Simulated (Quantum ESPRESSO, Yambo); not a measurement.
Two runs on AlP (F-43m).

It takes space group F-43m (No. 216, cubic). The conventional cell has a = 5.473 Å, b = 5.473 Å, c = 5.473 Å, α = 90.00°, β = 90.00°, γ = 90.00°. Nearest to Al lie 4 P at 2.37 Å. P has 4 Al at 2.37 Å nearest. Farther neighbours are not listed.

```
Al P
1.0
     0.00000    2.73648    2.73648
     2.73648    0.00000    2.73648
     2.73648    2.73648    0.00000
Al P
1 1
Cartesian
  0.0000 0.0000 0.0000
  4.1047 4.1047 4.1047
```

The cell and positions are those that the Materials Project relaxed with its own functionals (PBE, PBE+U or r2SCAN), kept fixed.

The first (Yambo, G0W0 on PBE, norm-conserving files, 4×4×4 mesh, 174 bands, screening to 210.9 eV, Godby-Needs plasmon pole) moved the gap on the mesh from 1.59 eV to 2.43 eV.

Q: What gap does the second give (Yambo, evGW on PBE, norm-conserving files, 4×4×4 mesh, 174 bands, screening to 210.9 eV, Godby-Needs plasmon pole, carried to self-consistency)?

2.70 eV, that is +0.28 eV from the first. Updating W too weakens the screening and widens the gap further.

The 4×4×4 mesh is coarse for this cell, which bears on the long-range parts of exchange and screening.

Wall times in the study that this comes from, which may hold more runs than are used here (PBE, AlP, 2 atoms, cutoff 36 Ry), all on 4 MPI ranks of Arm Neoverse V1, shared host:

| program | run | k-mesh | bands | runs | wall time |
| --- | --- | --- | --- | --- | --- |
| Quantum ESPRESSO's pw.x | SCF | 6×6×6 | – | 1 | 1.5 s |
| Quantum ESPRESSO's pw.x | states at fixed density | 4×4×4 | 174 | 1 | 4.7 s |

Each time is that of one step. Some steps read the files of earlier runs, which need not all be listed here.

[Paths, hosts, dates, memory and timing lines, banners, echoed tables and standing remarks are left out of the program output.]

[Logs are printed without paths, hosts, clocks, repeated set-up lines and the standing remarks that a program may print on its own settings, such as how far it seeks lower states.]

[Runs of the session that timed out or met a known fault of the program may be left out.]

[Hosts, paths, dates, database ids (printed as entryN), source tags and the programs' standing remarks are cut or masked in the printed files.]

[This study's Quantum ESPRESSO runs used version 7.5.]
